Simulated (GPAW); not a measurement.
**Dielectric function and optical constants of AgBr**

Aim: the dielectric function of AgBr, and the optical constants that follow from it. The cell comes from an older database entry, whose edges can differ from later determinations, mostly by under a per cent.

Method: DFT, PBE, plane-wave PAW (GPAW data sets), scalar-relativistic, RPA, optical limit, in GPAW 26.7.0.

The database entry behind the starting cell differs from later determinations by our own check (about 0.6 % short of the room-temperature cell), so it need not match the best structure at ambient conditions.

## (1) The starting structure

Symmetry: Fm-3m, No. 225, cubic system. The conventional cell has a = 5.740 Å, b = 5.740 Å, c = 5.740 Å, α = 90.00°, β = 90.00°, γ = 90.00°. Nearest to Ag lie 6 Br at 2.87 Å. Br has 6 Ag at 2.87 Å nearest. Farther neighbours and most contacts between anions are not listed.

Coordinates:

```cif
data_structure
_symmetry_space_group_name_H-M 'Fm-3m'
_symmetry_Int_Tables_number 225
_cell_length_a 5.7403
_cell_length_b 5.7403
_cell_length_c 5.7403
_cell_angle_alpha 90.000
_cell_angle_beta 90.000
_cell_angle_gamma 90.000
_cell_volume 189.15
loop_
_atom_site_label
_atom_site_type_symbol
_atom_site_symmetry_multiplicity
_atom_site_Wyckoff_symbol
_atom_site_fract_x
_atom_site_fract_y
_atom_site_fract_z
_atom_site_occupancy
Ag1 Ag 4 a 0.00000 0.00000 0.00000 1
Br1 Br 4 b 0.50000 0.00000 0.00000 1
```

## (2) Ground state

The self-consistent density comes first; it also tells whether there is a gap, which decides the occupations and the need for a Drude term.

This step: DFT, PBE, plane-wave PAW (GPAW data sets), scalar-relativistic, ground state (GPAW 26.7.0).

The input, gs.py:

```python
from ase import Atoms
from ase.dft.bandgap import bandgap
from gpaw import GPAW, PW, FermiDirac

atoms = Atoms(['Ag', 'Br'],
              cell=[[0.000000000000, 2.870150000000, 2.870150000000],
                    [2.870150000000, 0.000000000000, 2.870150000000],
                    [2.870150000000, 2.870150000000, 0.000000000000]],
              scaled_positions=[[0.000000000000, 0.000000000000, 0.000000000000],
                                [0.500000000000, 0.500000000000, 0.500000000000]],
              pbc=[True, True, True])
atoms.calc = GPAW(mode=PW(500), xc='PBE', kpts={'size': (7, 7, 7), 'gamma': True},
                  occupations=FermiDirac(0.05), maxiter=150, txt='gs.txt')
print('energy (eV)', atoms.get_potential_energy())
print('Fermi level (eV)', atoms.calc.get_fermi_level())
print('valence electrons', atoms.calc.get_number_of_electrons())
print('gap (eV)', bandgap(atoms.calc, output=None)[0])
print('direct gap (eV)', bandgap(atoms.calc, direct=True, output=None)[0])
atoms.calc.write('gs.gpw')
```

Command:

```bash
OMP_NUM_THREADS=1 python gs.py
```

Numbers of over 12 decimals in the logs are rounded to 6 here.

The program printed:

```text
__  _  _
 | _ |_)|_||  |
 |__||  | ||/\| - 26.7.0

Versions:
  Python: 3.12.14
  ASE:    3.29.0
  Numpy:  2.5.5
  Scipy:  1.18.1
  Libxc:  7.0.0

Input parameters:
  mode=PW(ecut=500.0),
  kpts=MonkhorstPack(size=(7, 7, 7), gamma=True),
  maxiter=150,
  occupations=Occupations(name='fermi-dirac', width=0.05, fixmagmom=False),
  xc=XC(name='PBE')

Diagonalizing LCAO Hamiltonian
Converting LCAO to pw mode

                Br

       Ag

Atoms  # Å, Bohr magnetons
|   | symbol |        x |        y |        z |    initial magnetic moments |
| 0 |     Ag | 0.000000 | 0.000000 | 0.000000 | ( 0.0000,  0.0000,  0.0000) |
| 1 |     Br | 2.870150 | 2.870150 | 2.870150 | ( 0.0000,  0.0000,  0.0000) |

Unit cell  # Å
| periodic |        x |        y |        z |  lengths |    angles |
|      yes | 0.000000 | 2.870150 | 2.870150 | 4.059005 | 60.000000 |
|      yes | 2.870150 | 0.000000 | 2.870150 | 4.059005 | 60.000000 |
|      yes | 2.870150 | 2.870150 | 0.000000 | 4.059005 | 60.000000 |

Number of symmetries: 48
Symmetry operations  # r_c * U_cc + t_c -> r_c
|    | kind |            matrix            |
|  0 |  σ   |  1, 0, 0,  1, 0,-1,  1,-1, 0 |
|  1 |  C2  |  1, 0, 0,  1,-1, 0,  1, 0,-1 |
|  2 |  E   |  1, 0, 0,  0, 1, 0,  0, 0, 1 |
|  3 |  σ   |  1, 0, 0,  0, 0, 1,  0, 1, 0 |
|  4 |  C4  |  1, 0,-1,  1, 0, 0,  1,-1, 0 |
|  5 |  S6  |  1, 0,-1,  1,-1, 0,  1, 0, 0 |
|  6 |  σ   |  1, 0,-1,  0, 1,-1,  0, 0,-1 |
|  7 |  C3  |  1, 0,-1,  0, 0,-1,  0, 1,-1 |
|  8 |  S6  |  1,-1, 0,  1, 0, 0,  1, 0,-1 |
|  9 |  C4  |  1,-1, 0,  1, 0,-1,  1, 0, 0 |
| 10 |  C3  |  1,-1, 0,  0,-1, 1,  0,-1, 0 |
| 11 |  σ   |  1,-1, 0,  0,-1, 0,  0,-1, 1 |
| 12 |  σ   |  0, 1, 0,  1, 0, 0,  0, 0, 1 |
| 13 |  C4  |  0, 1, 0,  0, 1,-1, -1, 1, 0 |
| 14 |  C3  |  0, 1, 0,  0, 0, 1,  1, 0, 0 |
| 15 |  S6  |  0, 1, 0, -1, 1, 0,  0, 1,-1 |
| 16 |  C2  |  0, 1,-1,  1, 0,-1,  0, 0,-1 |
| 17 |  σ   |  0, 1,-1,  0, 1, 0, -1, 1, 0 |
| 18 |  S4  |  0, 1,-1,  0, 0,-1,  1, 0,-1 |
| 19 |  C4  |  0, 1,-1, -1, 1, 0,  0, 1, 0 |
| 20 |  C3  |  0, 0, 1,  1, 0, 0,  0, 1, 0 |
| 21 |  σ   |  0, 0, 1,  0, 1, 0,  1, 0, 0 |
| 22 |  S6  |  0, 0, 1,  0,-1, 1, -1, 0, 1 |
| 23 |  C4  |  0, 0, 1, -1, 0, 1,  0,-1, 1 |
| 24 |  S4  |  0, 0,-1,  1, 0,-1,  0, 1,-1 |
| 25 |  C3  |  0, 0,-1,  0, 1,-1,  1, 0,-1 |
| 26 |  C2  |  0, 0,-1,  0,-1, 0, -1, 0, 0 |
| 27 |  S6  |  0, 0,-1, -1, 0, 0,  0,-1, 0 |
| 28 |  S4  |  0,-1, 1,  1,-1, 0,  0,-1, 0 |
| 29 |  C4  |  0,-1, 1,  0, 0, 1, -1, 0, 1 |
| 30 |  C2  |  0,-1, 1,  0,-1, 0,  1,-1, 0 |
| 31 |  σ   |  0,-1, 1, -1, 0, 1,  0, 0, 1 |
| 32 |  C3  |  0,-1, 0,  1,-1, 0,  0,-1, 1 |
| 33 |  S6  |  0,-1, 0,  0, 0,-1, -1, 0, 0 |
| 34 |  S4  |  0,-1, 0,  0,-1, 1,  1,-1, 0 |
| 35 |  C2  |  0,-1, 0, -1, 0, 0,  0, 0,-1 |
| 36 |  C2  | -1, 1, 0,  0, 1, 0,  0, 1,-1 |
| 37 |  S6  | -1, 1, 0,  0, 1,-1,  0, 1, 0 |
| 38 |  S4  | -1, 1, 0, -1, 0, 1, -1, 0, 0 |
| 39 |  C3  | -1, 1, 0, -1, 0, 0, -1, 0, 1 |
| 40 |  S6  | -1, 0, 1,  0, 0, 1,  0,-1, 1 |
| 41 |  C2  | -1, 0, 1,  0,-1, 1,  0, 0, 1 |
| 42 |  C3  | -1, 0, 1, -1, 1, 0, -1, 0, 0 |
| 43 |  S4  | -1, 0, 1, -1, 0, 0, -1, 1, 0 |
| 44 |  C2  | -1, 0, 0,  0, 0,-1,  0,-1, 0 |
| 45 |  i   | -1, 0, 0,  0,-1, 0,  0, 0,-1 |
| 46 |  σ   | -1, 0, 0, -1, 1, 0, -1, 0, 1 |
| 47 |  C2  | -1, 0, 0, -1, 0, 1, -1, 1, 0 |

BZ-sampling:
  Number of BZ points: 343
  Number of IBZ points: 20

  Monkhorst-Pack size: [7, 7, 7]
  Monkhorst-Pack shift: [0, 0, 0]

K-points  # in reciprocal-cell coordinates
|     |                                coordinates |     weight |
|   0 | (  0.00000000,   0.00000000,   0.00000000) | 0.00291545 |
|   1 | (  0.14285714,   0.14285714,   0.00000000) | 0.01749271 |
|   2 | (  0.14285714,   0.14285714,   0.14285714) | 0.02332362 |
|   3 | (  0.28571429,   0.14285714,   0.14285714) | 0.03498542 |
|   4 | (  0.28571429,   0.28571429,   0.00000000) | 0.01749271 |
|   5 | (  0.28571429,   0.28571429,   0.14285714) | 0.06997085 |
|   6 | (  0.28571429,   0.28571429,   0.28571429) | 0.02332362 |
|   7 | (  0.42857143,  -0.28571429,  -0.28571429) | 0.03498542 |
|   8 | (  0.42857143,   0.28571429,  -0.42857143) | 0.13994169 |
|   9 | (  0.42857143,   0.28571429,  -0.28571429) | 0.06997085 |
| ... |                                            |            |
|  19 | (  0.42857143,   0.42857143,   0.42857143) | 0.02332362 |

Plane wave coefficients: 1243
Cutoff: 500.0 eV

Spin-components: 1 (collinear spins)
Bands:           16
Projectors:      11
Spin-degeneracy: 2
Datatype:        complex128

Parallelization:
  kpt:    1
  domain: 1
  band:   1

Density:
  Valence electrons: 24.0
  Components: 1
  Grid points: [21 21 21]
  Charge: 0.0  # |e|

Potential:
  Grid points: [21 21 21]

species:
  Ag:
    name:    Silver
    id:
    Z:       47.0
    valence: 17
    core:    30
    charge:  0.0  # [|e|]
    compensation charges:
      type: gauss
      rc: 0.40  # [Å]
      lmax: 2
    cutoffs:
      filter: 2.35  # [Å]
      core: 2.19  # [Å]
    projectors
    | kind |    occ | energy [eV] | rcut [Å] |
    |   5s |  1.000 |      -4.401 |    1.286 |
    |   4p |  6.000 |     -58.577 |    1.328 |
    |   5p |  0.000 |      -0.738 |    1.328 |
    |   4d | 10.000 |      -7.446 |    1.180 |
    |    s |        |      22.811 |    1.286 |
    |    d |        |      19.766 |    1.180 |

    Using partial waves for Ag as LCAO basis

  Br:
    name:    Bromine
    id:
    Z:       35.0
    valence: 7
    core:    28
    charge:  0.0  # [|e|]
    compensation charges:
      type: gauss
      rc: 0.35  # [Å]
      lmax: 2
    cutoffs:
      filter: 1.98  # [Å]
      core: 2.38  # [Å]
    projectors
    | kind |    occ | energy [eV] | rcut [Å] |
    |   4s |  2.000 |     -20.121 |    1.111 |
    |   4p |  5.000 |      -7.861 |    1.111 |
    |    s |        |       7.091 |    1.111 |
    |    p |        |      19.351 |    1.111 |
    |    d |        |       0.000 |    1.111 |

    Using partial waves for Br as LCAO basis

Reference energy: -215500.074083  # eV

eigensolver:
  PPCG
  Converge bands: occupied
  niter=2

density mixing:
  MSR1-Mixer
  Pratt-step length: 0.05
  Maximum mixing coefficient: 0.75
  Old densities: 10
  SVD Regularization: 0.005
  Good broyden scale: 1.0
  Trust region scale: 1.0
  Backstep threshold: 4.0
  History deletion threshold: 6.0
  Fourier metric: weight=20.0, sigma=0.015

occupation numbers:
  Fermi-Dirac:
    width: 0.0500  # eV

poisson solver:
  ecut: 4000.0  # eV

xc functional:
  name: PBE with 2 nearest neighbor stencil

convergence criteria:
- Maximum [total energy] change in last 3 cyles: 0.0005 eV / valence electron
- Maximum integral of absolute [dens]ity change: 0.0001 electrons / valence electron
- Maximum integral of absolute [eigenst]ate change: 4e-08 eV^2 / valence electron
maximum number of iterations: 150

SCF iterations
|iter     |      energy | eigst |  dens |
|iter:   1||   -5.181155 | -0.76 |       |
|iter:   2||   -5.158243 | -2.85 | -1.61 |
|iter:   3||   -5.080914 | -2.04 | -1.65 |
|iter:   4||   -5.080633 | -3.81 | -2.10 |
|iter:   5||   -5.080668c| -4.14 | -2.52 |
|iter:   6||   -5.080708c| -5.66 | -3.14 |
|iter:   7||   -5.080713c| -6.79 | -3.74 |
|iter:   8||   -5.080713c| -7.57c| -4.90c|

Converged in 8 steps
SCF loop duration: 5.013 s (0.627 s/step)
Energy contributions relative to reference atoms: (reference = -215500.074083)

Energy contributions:
  Kinetic:          12.365280
  Coulomb:         -11.739947
  Zero:              0.020745
  External:          0.000000
  Xc:               -5.726781
  Entropy:          -0.000020
  Spinorbit:         0.000000
  ----------------------------
  Free energy:      -5.080723
  Extrapolated:     -5.080713

dipole moment: (-17.528112, -17.528112, -17.528112)  # |e|*Ang

Fermi level: 4.553
Eigenvalues  # (at kpt = [0.000, 0.000, 0.000])
| band index |      eig [eV] | occ [0-2] |
|          0 |       -49.475 |     2.000 |
|        ... |               |           |
|          4 |         1.373 |     2.000 |
|          5 |         1.373 |     2.000 |
|          6 |         1.373 |     2.000 |
|          7 |         1.375 |     2.000 |
|          8 |         1.375 |     2.000 |
|          9 |         2.213 |     2.000 |
|         10 |         2.213 |     2.000 |
|         11 |         2.213 |     2.000 |
|         12 |         4.828 |     0.008 |
|         13 |        14.096 |     0.000 |
|         14 |        14.096 |     0.000 |
|         15 |        14.096 |     0.000 |

Gap: 0.729 eV
Transition (v -> c):
  (s=0, k=19, n=11, [0.43, 0.43, 0.43]) -> (s=0, k=0, n=12, [0.00, 0.00, 0.00])
Direct/indirect transitions are different
Direct gap: 2.615 eV
Transition at: (s=0, k=0, n=11, [0.00, 0.00, 0.00])

--- standard output ---
energy (eV) -5.080713
Fermi level (eV) 4.552958
valence electrons 24.0
gap (eV) 0.729254
direct gap (eV) 2.615016
```

The job ended after 6.3 s (1 thread of Arm Neoverse V2, shared host; peak memory 0.14 GiB).

Read-outs, printed or worked out from the files:

```
energy                 : -5.081 eV
Fermi energy           : 4.553 eV
gap on the k-mesh      : 0.7293 eV
direct gap on the mesh : 2.615 eV
electrons              : 24
```

There is a gap, 0.73 eV on this mesh (points off the mesh can give less), so no carriers' term is needed.

## (3) Bands for the response

At the fixed density, many empty bands are solved on the mesh of the response, since the spectrum sums over them.

This step: DFT, PBE, plane-wave PAW (GPAW data sets), scalar-relativistic, bands at fixed density (GPAW 26.7.0).

The input, nscf.py:

```python
from ase.dft.bandgap import bandgap
from gpaw import GPAW, FermiDirac

calc = GPAW('gs.gpw').fixed_density(kpts={'size': (10, 10, 10), 'gamma': True}, nbands=43, convergence={'bands': 37},
                                    occupations=FermiDirac(0.001), txt='nscf.txt')
print('gap (eV)', bandgap(calc, output=None)[0])
print('direct gap (eV)', bandgap(calc, direct=True, output=None)[0])
print('top band over the Fermi level (eV)', min(calc.get_eigenvalues(kpt=k)[36] for k in range(len(calc.get_ibz_k_points()))) - calc.get_fermi_level())
calc.write('full.gpw', mode='all')
```

Command:

```bash
OMP_NUM_THREADS=1 python nscf.py
```

The program printed:

```text
Diagonalizing LCAO Hamiltonian
Converting LCAO to pw mode
convergence criteria:
- Maximum integral of absolute [eigenst]ate change: 4e-08 eV^2 / valence electron
maximum number of iterations: 150

SCF iterations
|iter     |      energy | eigst |  dens |
|iter:   1||             | +3.43 |       |
|iter:   2||             | +1.93 |       |
|iter:   3||             | +0.85 |       |
|iter:   4||             | -0.30 |       |
|iter:   5||             | -1.27 |       |
|iter:   6||             | -2.09 |       |
|iter:   7||             | -2.95 |       |
|iter:   8||             | -3.73 |       |
|iter:   9||             | -4.53 |       |
|iter:  10||             | -5.26 |       |
|iter:  11||             | -5.99 |       |
|iter:  12||             | -6.67 |       |
|iter:  13||             | -7.30 |       |
|iter:  14||             | -7.86c|       |
SCF steps: 14
  __  _  _
 | _ |_)|_||  |
 |__||  | ||/\| - 26.7.0

Versions:
  Python: 3.12.14
  ASE:    3.29.0
  Numpy:  2.5.5
  Scipy:  1.18.1
  Libxc:  7.0.0

Input parameters:
  mode=PW(ecut=500.0),
  convergence={'bands': 37},
  gpts=array([21, 21, 21]),
  kpts=MonkhorstPack(size=(10, 10, 10), gamma=True),
  maxiter=150,
  nbands=43,
  occupations=Occupations(name='fermi-dirac', width=0.001, fixmagmom=False),
  parallel={},
  xc=XC(name='PBE')

--- standard output ---
gap (eV) 0.655294
direct gap (eV) 2.615016
top band over the Fermi level (eV) 31.971251
```

The job ended after 50 s (1 thread; peak memory 0.19 GiB).

Numbers from this step:

| Quantity | Value |
| --- | --- |
| gap on the k-mesh | 0.6553 eV |

## (4) Dielectric function, RPA

Transitions between filled and empty bands, summed over the zone, give the optical response, so mesh, band count and broadening shape it.

The induced potential is part of this response.

This step: DFT, PBE, plane-wave PAW (GPAW data sets), scalar-relativistic, RPA, optical limit (GPAW 26.7.0).

The input, df.py:

```python
from gpaw.response.df import DielectricFunction

df = DielectricFunction('full.gpw', frequencies={'type': 'nonlinear', 'domega0': 0.03, 'omega2': 8},
                        ecut=60,
                        eta=0.1,
                        nbands=37,
                        txt='df.txt')
for direction in ['x']:
    df.get_dielectric_function(xc='RPA', direction=direction, filename=f'df_{direction}.csv')
```

Command:

```bash
OMP_NUM_THREADS=1 python df.py
```

The program printed:

```text
Using integrator: PointIntegrator
NonLinearFrequencyDescriptor(from 0.000 to 92.916 eV, 534 points)
Nonperiodic BCs:  [False False False]
Using integrator: PointIntegrator
NonLinearFrequencyDescriptor(from 0.000 to 92.916 eV, 534 points)
Nonperiodic BCs:  [False False False]

Calculating chi0 body with:
    Ground state adapter containing:
    Number of spins: 1
    Number of kpoints: 1000
    Number of irreducible kpoints: 47
    Number of completely occupied states: 12
    Number of partially occupied states: 12

    Linear response parametrization:
    q_c: [0.0, 0.0, 0.0]
    Number of frequency points: 534
    Planewave cutoff: 60.0
    Number of bands: 37
    Number of planewaves: 59
    Broadening (eta): 0.1

Integrating chi0 body.

Symmetries of q_c:
    Direct symmetries (Uq -> q): 48
    Indirect symmetries (TUq -> q): 0
In total 48 allowed symmetries.

47 groups of equivalent kpoints. 95.3% reduction.

Integral kind: spectral function

Calculating chi0 optical extensions with:
    Ground state adapter containing:
    Number of spins: 1
    Number of kpoints: 1000
    Number of irreducible kpoints: 47
    Number of completely occupied states: 12
    Number of partially occupied states: 12

    Linear response parametrization:
    Number of frequency points: 534
    Planewave cutoff: 60.0
    Number of bands: 37
    Number of planewaves: 59
    Broadening (eta): 0.1
Integrating chi0 head and wings.

Symmetries of q_c:
    Direct symmetries (Uq -> q): 48
    Indirect symmetries (TUq -> q): 0
In total 48 allowed symmetries.

47 groups of equivalent kpoints. 95.3% reduction.

Integral kind: spectral function wings
```

Run time: 8.7 s. Hardware: 1 thread; peak memory 0.3 GiB.

Read-outs, printed or worked out from the files:

* electronic dielectric constant ε∞, mean over x, y and z (by symmetry where fewer were run): 5.751
* main peak of Im epsilon, first axis: 4.398 eV

Values under the direct gap are tails of Lorentzian lines. Table of Im ε, E ∥ x by photon energy; read off at these points:

```tsv
photon energy (eV)	Im ε, E ∥ x
0.0	0
1.0	0.0441
2.0	0.153
3.0	2.34
4.0	8.74
4.4	12.0
4.8	10.3
5.0	6.72
6.0	3.61
6.3	4.80
7.0	2.95
8.0	3.94
9.0	2.81
10.0	2.69
11.0	2.14
12.0	1.97
13.0	1.30
14.0	0.857
15.0	0.861
16.0	0.803
17.0	0.592
18.0	0.753
19.0	0.688
20.0	0.822
21.0	0.721
```

Re ε, E ∥ x against photon energy:

```tsv
photon energy (eV)	Re ε, E ∥ x
0	5.75
1	5.96
2	6.81
3	8.07
4	9.51
5	-1.36
6	0.924
7	1.48
8	0.278
9	0.245
10	0.195
11	0.0964
12	-0.0456
13	-0.414
14	-0.173
15	0.283
16	0.244
17	0.364
18	0.473
19	0.571
20	0.540
21	0.326
```

Values under the direct gap are tails of Lorentzian lines. The Im ε, E ∥ x by photon energy; read off at these points:

```tsv
photon energy (eV)	without local fields	with local fields
0.00	0	0
0.50	0.0211	0.0200
1.00	0.0465	0.0441
1.50	0.0843	0.0802
2.00	0.160	0.153
2.50	0.591	0.574
3.00	2.36	2.34
3.50	4.42	4.34
4.00	9.11	8.74
4.38	12.9	12.1
4.50	10.7	10.3
4.75	10.9	10.3
5.00	6.83	6.72
5.50	4.80	4.56
6.00	4.01	3.61
6.28	5.55	4.78
6.50	3.67	3.32
7.00	3.57	2.95
7.50	5.06	4.13
7.91	5.29	4.39
8.00	4.72	3.94
8.50	4.25	3.32
9.00	3.70	2.81
9.50	3.89	2.92
10.00	3.58	2.69
10.50	3.52	2.96
11.00	2.99	2.14
11.50	2.53	2.14
12.00	2.29	1.97
12.50	1.41	1.70
13.00	1.07	1.30
13.50	0.964	0.937
14.00	0.866	0.857
14.50	0.985	0.870
15.00	1.03	0.861
15.50	1.04	0.839
16.00	0.893	0.803
16.50	0.966	0.720
17.00	0.765	0.592
17.50	0.931	0.636
18.00	0.939	0.753
18.50	0.872	0.557
19.00	0.804	0.688
19.50	0.746	0.737
20.00	0.689	0.822
20.50	0.544	0.678
21.00	0.506	0.721
21.50	0.384	0.510
```

The loss function −Im 1/ε at q → 0, E ∥ x has structure finer than the step of the table below, so its rows give means over 0.5 eV, whole bins alone (the curve runs from 0 to 21.9 eV). Peaks (eV: height): 13.43: 1.09, 14.22: 1.39, 14.77: 1.22, 16.34: 1.24, 16.85: 1.28, 18.27: 1.10, 21.35: 1.31.

Values under the direct gap are tails of Lorentzian lines. Loss function −Im 1/ε at q → 0, E ∥ x against energy loss; means over each step:

```tsv
energy loss (eV)	loss function −Im 1/ε at q → 0, E ∥ x
0.5	6.0e-4
1.0	0.00125
1.5	0.00206
2.0	0.00338
2.5	0.00994
3.0	0.0287
3.5	0.0378
4.0	0.0526
4.5	0.0824
5.0	0.144
5.5	0.207
6.0	0.233
6.5	0.281
7.0	0.264
7.5	0.216
8.0	0.250
8.5	0.294
9.0	0.362
9.5	0.334
10.0	0.356
10.5	0.360
11.0	0.452
11.5	0.475
12.0	0.508
12.5	0.553
13.0	0.700
13.5	0.971
14.0	1.14
14.5	1.16
15.0	1.10
15.5	1.07
16.0	1.15
16.5	1.15
17.0	1.18
17.5	0.969
18.0	0.972
18.5	0.943
19.0	0.856
19.5	0.749
20.0	0.875
20.5	1.01
21.0	1.15
21.5	1.24
```

Table of refractive index n and extinction k by photon energy:

```tsv
photon energy (eV)	n	k
0	2.40	0
1	2.44	0.00904
2	2.61	0.0294
3	2.87	0.408
4	3.35	1.31
5	1.66	2.02
6	1.53	1.18
7	1.55	0.954
8	1.45	1.36
9	1.24	1.13
10	1.20	1.12
11	1.06	1.01
12	0.980	1.00
13	0.688	0.942
14	0.592	0.723
15	0.771	0.558
16	0.736	0.546
17	0.728	0.407
18	0.825	0.456
19	0.856	0.402
20	0.873	0.471
21	0.747	0.482
```

Optical constants at common wavelengths, from n + ik = √ε:

```tsv
wavelength (nm)	n	k	R (%)	1/α
1550	2.42	0.007	17.3	18 µm
532	2.74	0.054	21.6	784 nm
450	2.98	0.248	25.0	144 nm
365	3.15	0.574	28.2	51 nm
308	3.27	1.386	35.1	18 nm
248	1.66	2.027	40.6	9.7 nm
193	1.40	1.441	28.6	11 nm
```

Below the direct gap, k and the depth come from the tails of the Lorentzian lines, not from transitions.

Rows near the edge hang on the gap, which this functional as a rule makes too small, and phonon-assisted absorption is left out.

## (5) Results

```yaml
electronic_dielectric_constant_eps_infinity_mean_over_x_y_and_z_by_symmetry_where_fewer_were_run_rpa: 5.75
main_peak_of_im_epsilon_first_axis: 4.40 eV
```

**Reading.** At this level (PBE, RPA) AgBr has ε∞ = 5.75 and n = 2.42 at 1550 nm, and Im ε peaks at 4.4 eV. On the mesh the gap is 0.66 eV and the least direct gap 2.62 eV, so on this mesh the band edges lie at different points. Local fields change the static value along x from 6.18 to 5.75 (-7 %). Distinct maxima of Im ε, read by a parabola through the highest points, lie at 4.03 eV (9.1), 4.40 eV (12), 4.77 eV (10) and 5.60 eV (5.1). Excitons and phonon-assisted transitions are missing; PBE gaps are as a rule too small, which pulls the onset down and ε∞ up. The sum runs over mesh points, so small or evenly spaced maxima can still be ripples of the mesh. In this version of GPAW the matrix elements of the optical limit are incomplete, which can lower ε − 1 by up to a tenth where first-row anions or d states rule, and shift it by more in d metals.

[Machine, clock and banner lines and Python warnings are left out of the logs.]

[Logs are printed without paths, hosts, clocks, repeated set-up lines and the standing remarks that a program may print on its own settings, such as how far it seeks lower states.]

[Hosts, paths, dates, database ids (printed as entryN), source tags and the programs' standing remarks are cut or masked in the printed files.]
